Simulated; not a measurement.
# V_Ca-I_O in CaO (Fm-3m), charge −1, part 2 of 2

Aim: the structure, spin and electronic states of V_Ca-I_O in CaO (Fm-3m) with charge −1. The model is a cell of 54 host atoms with 1 site emptied and I put on another atom's site.

Plane-wave PAW DFT, r2SCAN; relaxation and single points of a defect supercell at fixed charge in a uniform background.

So far: The starting structure; Geometry, r2SCAN.

## (3) Single point on the relaxed structure

Level of this step: plane-wave PAW DFT, r2SCAN; single point of a charged defect supercell on the structure relaxed with r2SCAN; PAW set soft_1.

Defect states can disperse in a cell of this size, so the energy is taken again at a 2×2×2 shifted mesh, on the relaxed structure. This run also reports how far each state near the gap is spread.

The sampling is now a 2×2×2 shifted mesh.

qm1.point/input.yaml reads:

```yaml
crystal:
  checkpoint: "../qm1.relax.run"
  host: checkpoint
total_charge: -1
basis:
  ecutwfc: 500
  xc_grid: 2
hamiltonian:
  xc: r2scan
  pseudopotentials: { kind: paw, paw: { folder: soft_1 } }
kpoints:
  mp_grid: { grid: [2, 2, 2], shift: [0.5, 0.5, 0.5] }
scf:
  occupations: { method: fermi_dirac, width: 0.01 }
  max_iter: 80
output:
  forces: true
  eigenvalues: true
  charged_corrections:
    epsilon: 3.85
    static_epsilon: 16.67
    defect_position: [0.583333, 0.583333, 0.416667]
  eigenstates: { localisation: true }
  populations: true
  band_densities: [{ bands: [v1, v1] }, { bands: [c1, c1] }]
  write_density: true
  write_potential: true
  volumetric_format: npy
  elf: true
checkpoint:
  read: "../qm1.relax.run"
  write: "../qm1.point.run"
  compress: false
  write_wavefunctions: false
  write_every: 100000
```

Launch:

```
> dft run input.yaml --threads 4 --pin off --max-ram 15073MiB --backend cpu --events-out ev --progress --plain --runs-dir out
```

Numbers of over 12 decimals in the logs are rounded to 6 here.

What it wrote:

```text
[...]
crystal.checkpoint: the structure is that of <dir>, a `relax` run, at its step 10: its result, under r2scan at a charge of -1 e; 53 atoms read, 0 with a starting moment; crystal.structure_sha256 for this input is
[...]
Crystal: 53 atoms, lattice volume = 744.345 Å³
Basis set: ecut = 500 eV, 18883 PW (Γ), exchange–correlation on 150×150×150 points (8 copies of the dense FFT grid, shifted against one another)
Bands: 270, of which v1, the nominal top of the filled ones, is band 217 counted from 1 (216 counted from 0)
Symmetry: 1 space group operations
[...]
k-points: 4 of 8 (time reversal used)
[...]
SCF iter   7: F=-69761.665411 eV  HF=-69761.665411 eV  |F-HF|=4.37e-11  |Δ(HF+E_count)|=   9.55e-9  Δρ=7.56e-7  dr2=3.74e-9  dr2_τ=2.55e-10  ethr=2.30e-11  ⟨swp⟩=8.0  Hψ=5805  notcnv=0
SCF 1 converged in 7 iterations: F = -69761.665411 eV  dr2 = 3.74e-9
[...]
SCF converged after 7 iterations
Free energy (F): -69761.665411 eV
[...]
Internal energy: -69761.665411 eV  (E = F + TS)
E sigma→0 (E₀):  -69761.665411 eV
Fermi energy:    10.001560 eV
[...]
--- Forces (eV/Å), atoms counted from 1 ---
  atom   1  Ca     0.00470018     0.01190083     0.02206866
  atom   2  O     -0.00230331    -0.00453557    -0.00367055
  [... 25 atoms left out ...]
  atom  28  I     -0.03762804    -0.02192808    -0.07317329
  [... 3 atoms left out ...]
  atom  32  O     -0.00832754     0.02636504     0.01987053
  atom  33  Ca     0.00438948     0.01844119     0.00713057
  atom  34  O     -0.01704209     0.00049709    -0.01227234
  atom  35  Ca     0.01424968     0.00109505     0.02452213
  [... 8 atoms left out ...]
  atom  44  O      0.02595561    -0.00452634     0.01874436
  atom  45  Ca     0.02811847     0.00153541     0.00402211
  atom  46  O     -0.00354723    -0.01630498    -0.01225354
  atom  47  Ca     0.00411465     0.00277318     0.02054626
  [... 1 atom left out ...]
  atom  49  Ca    -0.00883999    -0.01432530    -0.00198738
  [... 4 atoms left out ...]
  max |Σ_I F_I| component: 1.96e-2 eV/Å
--- Charged-cell corrections in eV (Makov–Payne, q = -1.000 e, ε = 3.850 of the electrons, 16.670 with the ions) ---
[...]
E_corr1          = +0.595995  (monopole, q²α_M/2εL)
  F Makov-Payne    = n/a  (the rows are of the electrons' constant alone; dft place-levels tells what screens the charge)
[...]
--- Band table (eV) ---
[...]
[... further k-points left out ...]
--- Löwdin populations: 53 sites ---
  site symbol       q [e]
     0     Ca      8.3312
     1      O      7.3682
  [... 25 atoms left out ...]
    27      I     17.4390
  [... 3 atoms left out ...]
    31      O      7.3808
    32     Ca      8.3500
    33      O      7.3806
    34     Ca      8.3500
  [... 8 atoms left out ...]
    43      O      7.3808
    44     Ca      8.3501
    45      O      7.3806
    46     Ca      8.3501
  [... 1 atom left out ...]
    48     Ca      8.3395
  [... 4 atoms left out ...]
  spilling = 0.018526 (of n_electrons = 434.000000)
--- Band densities, each state counted as filled ---
  window                                       electrons  max residual (eV)  cut levels
  bands: [v1, v1]                               2.000000             1.8e-9           0
  bands: [c1, c1]                               2.000000             1.3e-4           0
```

Wall time 1.9 min (4 threads of Arm Neoverse V1, shared host); peak memory 4.7 GiB; 7.4 min of CPU time.

In the SCF lines HF is the Harris–Foulkes energy and dr2 the Hartree energy of the density residual, in eV; the loop may stop once dr2 is under the threshold and the program's other checks hold. Hψ counts applications of the Hamiltonian.

Under r2SCAN at a 2×2×2 shifted mesh the largest force component on this structure is 0.07 eV/Å.

States next to the filling edge at the first k-point, on the run's own zero (eigenstates.tsv). The participation number counts the atoms that a state is spread over, of 53; bands count from 0.

| spin | band | energy (eV) | occupation | participation | largest share on | share |
| --- | --- | --- | --- | --- | --- | --- |
| both | 211 | 7.385 | 2.00 | 9.7 | O44 | 0.15 |
| both | 212 | 7.427 | 2.00 | 19.2 | O36 | 0.09 |
| both | 213 | 7.545 | 2.00 | 10.7 | O46 | 0.14 |
| both | 214 | 7.870 | 2.00 | 7.1 | I28 | 0.21 |
| both | 215 | 7.985 | 2.00 | 8.0 | O44 | 0.19 |
| both | 216 | 8.010 | 2.00 | 8.8 | I28 | 0.20 |
| both | 217 | 12.149 | 0.00 | 36.1 | Ca47 | 0.05 |
| both | 218 | 12.230 | 0.00 | 41.9 | Ca5 | 0.04 |
| both | 219 | 12.289 | 0.00 | 43.4 | Ca29 | 0.04 |
| both | 220 | 12.716 | 0.00 | 33.6 | Ca29 | 0.10 |
| both | 221 | 12.725 | 0.00 | 39.3 | Ca29 | 0.06 |

Under r2SCAN at the first k-point of a 2×2×2 shifted mesh, the highest filled state is spread over 9 of 53 atoms, and the lowest empty one, 4.14 eV above it, is spread over 36 of 53 atoms.

Löwdin populations of the atoms near the centre, and their excess over far atoms of the same element, which can also hold differences between inequivalent host sites (the log counts sites from 0):

| atom | distance from the centre (Å) | electrons | excess |
| --- | --- | --- | --- |
| I28 | 0.17 | 17.439 | - |
| Ca45 | 2.91 | 8.350 | 0.014 |
| Ca33 | 2.92 | 8.350 | 0.014 |
| Ca47 | 2.92 | 8.350 | 0.014 |
| Ca35 | 2.93 | 8.350 | 0.014 |
| O44 | 2.94 | 7.381 | 0.008 |
| O32 | 2.94 | 7.381 | 0.008 |
| O46 | 2.95 | 7.381 | 0.008 |

Smooth density of the highest filled band in the ac plane at fractional y = 0.583, through the centre, with atoms of I within 0.45 Å of it.

Values in units of 1e-2 Å⁻³, 13 rows by 16 columns, each cell a mean:
```
0.0 0.0 0.0 0.0 0.0 0.0 0.0 0.0 0.0 0.0 0.0 0.0 0.0 0.1 0.2 0.1
0.0 0.1 0.1 0.0 0.0 0.0 0.0 0.1 0.0 0.0 0.0 0.0 0.1 0.0 0.0 0.0
0.0 0.0 0.1 0.0 0.0 0.0 0.1 0.1 0.0 0.0 0.0 0.0 0.2 0.1 0.0 0.0
0.0 0.0 0.0 0.0 0.0 0.1 0.0 0.0 0.0 0.0 0.0 0.0 0.0 0.0 0.0 0.0
0.0 0.0 0.0 0.0 0.0 0.1 0.4 0.5 0.3 0.1 0.0 0.0 0.0 0.0 0.0 0.0
0.0 0.0 0.0 0.0 0.0 0.3 1.3 2.9 3.0 1.3 0.1 0.3 0.4 0.1 0.2 0.0
0.0 0.1 0.1 0.0 0.0 0.3 1.5 3.6 4.1 3.8 1.1 0.4 2.0 0.9 0.2 0.2
0.0 0.0 0.1 0.0 0.0 0.1 0.9 3.1 4.6 4.5 1.2 0.4 0.6 1.1 0.2 0.1
0.0 0.0 0.0 0.0 0.0 0.1 0.1 1.1 3.1 3.5 1.8 0.6 0.1 0.2 0.1 0.0
0.0 0.0 0.0 0.0 0.0 0.0 0.0 0.1 0.4 0.9 0.6 0.2 0.2 0.1 0.1 0.0
0.0 0.0 0.0 0.0 0.0 0.0 0.0 0.1 0.1 0.0 0.0 0.5 1.9 1.2 0.2 0.0
0.0 0.0 0.0 0.0 0.0 0.0 0.1 0.1 0.0 0.0 0.0 0.2 1.0 0.9 0.1 0.0
0.0 0.0 0.0 0.0 0.0 0.0 0.0 0.0 0.0 0.0 0.0 0.0 0.0 0.1 0.3 0.2
```
Columns run along a (10.2 Å), rows up along c (10.2 Å). Atoms in or near the plane, at fractional coordinates: I at (0.57, 0.43).

Smooth density of the lowest empty band in the ac plane at fractional y = 0.583, through the centre, with atoms of I within 0.45 Å of it.

Ten steps, logarithmic in the rise over the least value, from '_' (0.01 × 1e-2 Å⁻³) to '@' (1.47 × 1e-2 Å⁻³), each cell a mean:
```
++==**##############**##%%####**********++--==++++++++++++
++--..==**##########**----************++==..::==++++****++
++==--..==++########**++----++********++==::..--==++******
++++==--::==++######**++========++****++==--::----==++****
**++==--------++####**========--==++****==::::------==++**
##++::::----::..++##**==::--==--..--**##++....::--::..==##
@@%%++----------==##%%%%##++++====--++####--::--====--==##
@@@@%%**++++++++++**##@@%%####********####**++==++++++**##
************************################**++++++++++******
**==::--++****######**++++**########****++::::--==++******
**++--..--==****######**++==++######****++--::----==++****
++++==------==**######****====++++****++==----------==++**
++==----------==**********++--==--====--::::::::------==++
++--....::--::..==****++========++++==--::____..::::..::++
##**==========--==####**++++++++::++==--::......::--====**
##%%%%##**********##%%@@%%######**==--::::::::::--==++**##
**++##################%%%%%%######**++--....::--==++****##
**==::++**######%%##**--++##########**==::____::==++****##
**++--::==**########**++::==++**######++==..__..--++****##
**++==----==++**####**++======++**####**++--::..::==++**##
**++==----::--++**##**++======--==**##**++----------==**##
**==....::::....++##**==::------..::**##**::::------::==##
####**++======--==%%@@%%++==========**####==::------::::++
**%%%%##**********##@@@@%%##****++****####**++==========++
```
Columns run along a (10.2 Å), rows up along c (10.2 Å). Atoms in or near the plane, at fractional coordinates: I at (0.57, 0.43).

Valence density in the ac plane at fractional y = 0.583, through the centre, with atoms of I within 0.45 Å of it. It is the smooth field of the valence electrons, not physical close to the nuclei.

Ten steps, logarithmic in the rise over the least value, from '_' (0 e/Å³) to '@' (13 e/Å³), each cell a mean:
```
::----..__________::--==--..__________::----::..________..
........____________..::::..____________..::::..__________
__..::::::..________..::::::::..________..::::::..________
__..--====--..______..::--==--::..______..--====--..______
....::==++==--........::--====--::........::======--......
--::::--====--::------::::------::::----::::::------::::--
++++--::::::::::::====--::..::::..::==++++--::::::::::::==
++++==::..........::----::..______..--++++++--..........--
--==--::____________..::....________..--====--..________..
..::::::..____________....::......______..::::..__________
__..::::::..__________..::------::....__....::::::..______
__..--====--..________..::--==**++--::..__..::----::..____
....::==++==--....____..::--**%%@@##==::....::------::....
--::::::====--::::::....::--**%%@@@@##==::....::::::::----
++==::..::::::::------::..::--**%%@@%%++::..____....::--++
++++--..__......::--==--::..::--++**++==--..__________::==
--==--..________..::----::......::------::..____________..
..::::....__________..::::..____..........________________
..::::::::..________..::::::....__________......__________
..::--====::..______..::--==--::..________..::::::..______
..::--======::........::--====--::..........::----::....::
==--::--==--::::::----::::------::::--==--::::------::--==
++++--..::::::..--==++==::::::::..::==++++==::::::::::--++
++++==..........::==++++--..........::==++++--........::--
```
Columns run along a (10.2 Å), rows up along c (10.2 Å). Atoms in or near the plane, at fractional coordinates: I at (0.57, 0.43).

## (4) A twin run

The first relaxation is repeated from another random start, with a change in its input.

qm1.try0/input.yaml reads:

```yaml
crystal:
  lattice:
    - [0.0, 2.39769239, 2.39769239]
    - [2.39769239, 0.0, 2.39769239]
    - [2.39769239, 2.39769239, 0.0]
  atoms:
    - { symbol: Ca, position: [0.0, 0.0, 0.0] }
    - { symbol: O, position: [0.5, 0.5, 0.5] }
  supercell: [3, 3, 3]
  defects: [{ vacancy: 50 }, { substitution: { at: 27, symbol: I } }]
total_charge: -1
basis:
  ecutwfc: 500
  xc_grid: 2
hamiltonian:
  xc: r2scan
  pseudopotentials: { kind: paw, paw: { folder: soft_1 } }
kpoints:
  mp_grid: { grid: [1, 1, 1], shift: [0.25, 0.25, 0.25] }
scf:
  occupations: { method: fixed }
  max_iter: 80
output:
  forces: true
  charged_corrections:
    epsilon: 3.85
    static_epsilon: 16.67
    defect_position: [0.583333, 0.583333, 0.416667]
relax:
  f_tol: 0.1
  max_steps: 40
  random_displacement: { amplitude: 0.05, seed: 7095 }
```

What it wrote:

```text
[...]
Crystal: 53 atoms, lattice volume = 744.345 Å³
Basis set: ecut = 500 eV, 18883 PW (Γ), exchange–correlation on 150×150×150 points (8 copies of the dense FFT grid, shifted against one another)
Bands: 270, of which v1, the nominal top of the filled ones, is band 217 counted from 1 (216 counted from 0)
Symmetry: 1 space group operations
k-points: 1
[...]
SCF iter   1: F=—  HF=-69759.976062 eV  |F-HF|=—  |Δ(HF+E_count)|=         —  Δρ=9.03e-2  dr2=6.06e1  dr2_τ=1.39e0  ethr=3.10e-3  ⟨swp⟩=14.0  Hψ=1460  notcnv=0  defer=50
[...]
SCF iter   9: F=-69753.089346 eV  HF=-69753.089346 eV  |F-HF|=6.83e-7  |Δ(HF+E_count)|=   1.49e-5  Δρ=2.23e-5  dr2=4.93e-6  dr2_τ=3.13e-7  ethr=2.15e-8  ⟨swp⟩=5.0  Hψ=792  notcnv=0
SCF 1 converged in 9 iterations: F = -69753.089346 eV  dr2 = 4.93e-6
[...]
relax step   1: F+E_penalty+E_count = -69753.08934636 eV  Δ(F+E_penalty+E_count) = +0.000e0 eV  max|allowed force component| = 8.149e0 eV/Å  Δτ_max = 0.0000 Å  (9 SCF iters, dr2 threshold 1.00e-4 eV, accepted)
[...]
relax step   2: F+E_penalty+E_count = -69758.52189050 eV  Δ(F+E_penalty+E_count) = -5.433e0 eV  max|allowed force component| = 2.694e0 eV/Å  Δτ_max = 0.1949 Å  (6 SCF iters, dr2 threshold 1.00e-4 eV, accepted)
[...]
relax step   5: F+E_penalty+E_count = -69761.20172852 eV  Δ(F+E_penalty+E_count) = -3.212e-1 eV  max|allowed force component| = 5.863e-1 eV/Å  Δτ_max = 0.1956 Å  (6 SCF iters, dr2 threshold 1.00e-4 eV, accepted)
[...]
[... 3 atoms left out ...]
  atom  32  O     -0.00427468     0.06894074     0.00614433
  atom  33  Ca     0.00208562    -0.01456364    -0.00125073
  atom  34  O     -0.04296644    -0.00085424     0.01290490
  atom  35  Ca     0.01463446    -0.00392438     0.00434908
  [... 8 atoms left out ...]
  atom  44  O      0.06151875    -0.00351820     0.00015957
  atom  45  Ca    -0.01523775    -0.00142936     0.00248657
  atom  46  O     -0.00043342    -0.05286787     0.00215576
  atom  47  Ca    -0.00123704     0.00623499     0.00779579
  [... 1 atom left out ...]
  atom  49  Ca     0.00798086     0.00540917    -0.00585828
  [... 4 atoms left out ...]
  max |Σ_I F_I| component: 1.51e-2 eV/Å
--- Charged-cell corrections in eV (Makov–Payne, q = -1.000 e, ε = 16.670) ---
[...]
E_corr1          = +0.137647  (monopole, q²α_M/2εL)
[...]
--- Band table (eV) ---
[...]
--- Relaxed structure (7 steps of the walk, 7 accepted, 0 SCFs on fresh bases) ---
  F+E_penalty+E_count = -69761.39339184 eV   max|allowed force component| = 6.923e-2 eV/Å
  atoms:
    - { symbol: Ca, position: [-0.003711, -0.002640, 0.002595] }
    - { symbol: O, position: [0.163649, 0.164859, 0.169010] }
    [... 25 atoms left out ...]
    - { symbol: I, position: [0.570429, 0.571930, 0.428862] }
    [... 3 atoms left out ...]
    - { symbol: O, position: [0.479513, 0.854595, 0.145604] }
    - { symbol: Ca, position: [0.312509, 0.681840, 0.318107] }
    - { symbol: O, position: [0.480149, 0.854642, 0.518731] }
    - { symbol: Ca, position: [0.312067, 0.681439, 0.686794] }
    [... 8 atoms left out ...]
    - { symbol: O, position: [0.853348, 0.480722, 0.145735] }
    - { symbol: Ca, position: [0.680615, 0.313640, 0.318268] }
    - { symbol: O, position: [0.853687, 0.481234, 0.518713] }
    - { symbol: Ca, position: [0.680341, 0.313189, 0.686766] }
    [... 1 atom left out ...]
    - { symbol: Ca, position: [0.662474, 0.663608, 0.009841] }
    [... 4 atoms left out ...]
[key lines of the parts left out:]
SCF converged after 2 iterations
Free energy (F): -69761.393392 eV
Fermi energy:    8.017875 eV
```

Wall time 2 min (4 threads); peak memory 1.7 GiB; 7.9 min of CPU time.

What was changed: loose forces. The energy moves by 1.2 meV alone, so this change doesn't matter here.

From the caveats of place-levels on the r2SCAN run of this state at a 2×2×2 shifted mesh, each cut to its opening words:

- charge −1: it parts from the run at its places by a charge that spreads by about 2 Å along one vector (1.4 Å or more is wide), by its potential at epsilon 3.85, taken for [...]
- charge −1: its alignment with the host at atomic sites is doubtful: the cell is too small to show whether the defect's potential has decayed: take a larger one
- charge −1: the far atoms show a dipole or second moment of the defect's charge, for which the correction takes or leaves out 4.835 eV: further moments aren't read, and [...]

## (5) Results

| Item | Value |
| --- | --- |
| charge | −1 |
| total moment | none, the run has no spin polarisation |
| energy gained in the first finished relaxation of this state as set up | 9.76 eV, from the randomly displaced start |
| largest displacement from the ideal sites | 1.03 Å |
| atoms nearest to the centre | I 0.17, Ca 2.91, Ca 2.92, Ca 2.92, Ca 2.93, O 2.94, O 2.94, O 2.95, O 2.95 Å |
| highest filled state at the first k-point | spread over 9 of 53 atoms |
| lowest empty state at the first k-point | 4.14 eV above it, spread over 36 of 53 atoms |

In words: At charge −1 the cell relaxes by 9.76 eV from its start (a figure that depends in part on that start) in its first finished relaxation; after the last one (r2SCAN) atoms stand up to 1.03 Å from the ideal sites; at the first k-point the highest filled state is spread over 9 of 53 atoms and the lowest empty one lies 4.14 eV above it. place-levels (r2SCAN) holds charge −1 at 0 μB (lowest) and 2 μB (3.38 eV over the lowest), and puts (0/−1) at 0.76 eV (no change of the lowest state) and (−1/−2) at 4.24 eV (with band filling) above the valence top, with a gap of 4.20 eV. The energy fell by 9.763 eV from the randomly displaced start; against the sites as typed, I28 ends farthest off, by 1.03 Å, once the mean shift is taken out. Against a neutral run at the same places, place-levels reads the difference in charge as wide (1.98 Å where it is widest against the cell, wide from 1.44 Å); the carrier so read can be that of either run. Limits: r2SCAN makes the gap too small and tends to spread out bound carriers; spin–orbit coupling, which can matter with heavy atoms, is left out.

[Logs are printed without paths, hosts, clocks, repeated set-up lines and the standing remarks that a program may print on its own settings, such as how far it seeks lower states.]

[Hosts, paths, dates, database ids (printed as entryN), source tags and the programs' standing remarks are cut or masked in the printed files.]

[A defect's name tells the site on which it was built; relaxed atoms can leave that site.]

[For some hosts the program warned that the k-mesh of the response run may be too coarse for force constants and the static dielectric constant; such warnings are not shown here.]
